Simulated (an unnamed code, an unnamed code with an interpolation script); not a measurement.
An input for the unnamed code (CaCrO4 (Chromatite)):

```yaml
crystal:
  lattice:
    - [-3.625, 3.625, 3.17]
    - [3.625, -3.625, 3.17]
    - [3.625, 3.625, -3.17]
  atoms:
    - { symbol: Ca, position: [0.0, 0.0, 0.0] }
    - { symbol: Ca, position: [0.75, 0.25, 0.5] }
    - { symbol: Cr, position: [0.5, 0.5, 0.0] }
    - { symbol: Cr, position: [0.25, 0.75, 0.5] }
    - { symbol: O, position: [0.5203627445, 0.3416642634, 0.1786984811] }
    - { symbol: O, position: [0.0916642634, 0.4129657823, 0.3213015189] }
    - { symbol: O, position: [0.1629657823, 0.3416642634, 0.8213015189] }
    - { symbol: O, position: [0.0916642634, 0.7703627445, 0.6786984811] }
    - { symbol: O, position: [0.2296372555, 0.9083357366, 0.3213015189] }
    - { symbol: O, position: [0.6583357366, 0.4796372555, 0.8213015189] }
    - { symbol: O, position: [0.5870342177, 0.9083357366, 0.6786984811] }
    - { symbol: O, position: [0.6583357366, 0.8370342177, 0.1786984811] }
kpoints:
  mp_grid: { grid: [2, 2, 2] }
hamiltonian:
  xc: lda
  pseudopotentials: { kind: paw, paw: { folder: soft_1 }, xc_functional: pbe }
scf:
  occupations: { method: fixed }
gw:
  n_empty_bands: 695
  ecut_chi: 150.0
  qp_bands: [v24, c9]
  screening: { model: contour_deformation }
```

The database entry behind the starting cell is an old determination (1932), so it need not match the best structure at ambient conditions.

```sh
dft run input.yaml --threads 8 --pin off --max-ram 18432MiB --backend cpu --events-out ev --progress --plain --runs-dir out
```

Q: Estimate wall time and host memory on 8 threads of AMD EPYC 7B13 (Zen 3), shared host.

It took 98 s; on shared hardware allow 49 s to 3.3 min. Peak host memory was 3.5 GiB. The sizes that set the cost: 3211 plane waves a state, 4 irreducible k points, 743 bands summed, 679 plane waves in the screening and 11 SCF cycles.

The screening grows as filled bands × empty bands × pairs of k points, times the square of the screening basis for the matrix.

[Paths, hosts, dates, memory and timing lines, banners, echoed tables and standing remarks are left out of the program output.]

[Logs are printed without paths, hosts, clocks, repeated set-up lines and the standing remarks that a program may print on its own settings, such as how far it seeks lower states.]

[Runs of the session that timed out or met a known fault of the program may be left out.]

[Hosts, paths, dates, database ids (printed as entryN), source tags and the programs' standing remarks are cut or masked in the printed files.]
